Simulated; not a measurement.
The system is EuSe, space group Fm-3m.

It takes space group Fm-3m (No. 225, cubic). The conventional cell has a = 6.191 Å, b = 6.191 Å, c = 6.191 Å, α = 90.00°, β = 90.00°, γ = 90.00°. Nearest to Eu lie 6 Se at 3.10 Å. Se has 6 Eu at 3.10 Å nearest. Farther neighbours and most contacts between anions are not listed.

```
Eu Se
1.0
     0.00000    3.09550    3.09550
     6.19100    0.00000    6.19100
     6.19100    3.09550    3.09550
Eu Se
2 2
Direct
  0.00000 0.00000 0.00000
  0.00000 0.50000 0.00000
  0.50000 0.00000 0.50000
  0.50000 0.50000 0.50000
```

Level of theory: PBEsol with U = 6 eV on Eu f; plane-wave spin-polarised DFT, collinear, default PAW files, self-consistent single point. Run with cutoff 420 eV, 8×4×8 k-mesh, Fermi-Dirac occupations, smearing width 0.02 eV, initial order antiferro q=(0,1/2,1/2) +-, supercell matrix ([1, 0, 0], [0, 2, 0], [0, 1, 1]), start orbitals atoms, starting moments 7 -7 0 0 μB. Functional: PBEsol with U = 6 eV on Eu f. The cell is a database entry; whether it is the phase that this substance takes at low temperature was not checked, so the results belong to this structure alone. The 4f shell is half filled, so it carries no orbital moment to first order.

**Question.** What does the calculation give for the site moment?

By Hund's rule a half-filled 4f shell holds seven parallel spins, so Eu carries about 7 μB. Opposed moments of equal size cancel, so the cell has no net moment. Symmetry leaves 2 kinds of site among the 4 atoms, and equivalent atoms carry values of equal size. Of the site moment by atom, the largest in size is 6.89 μB, on Eu1.

Site moment by atom:

```csv
atom,site moment (μB)
Eu1,6.89
Eu2,-6.89
Se3,0.02
Se4,-0.02
```

Measured cost: 27 s on 2 threads of Arm Neoverse V2, shared host (SCF, PBEsol+U, spin-polarised, EuSe, 4 atoms, k-mesh 8×4×8, cutoff 420 eV).

[Logs and program files are shortened in this print: banners, set-up blocks, solver, clock and traceback lines can be left out without a mark of their own.]

[Logs are printed without paths, hosts, clocks, repeated set-up lines and the standing remarks that a program may print on its own settings, such as how far it seeks lower states.]

[Hosts, paths, dates, database ids (printed as entryN), source tags and the programs' standing remarks are cut or masked in the printed files.]

[Where a cell is said to come from a database of computed structures, the database is the Materials Project.]
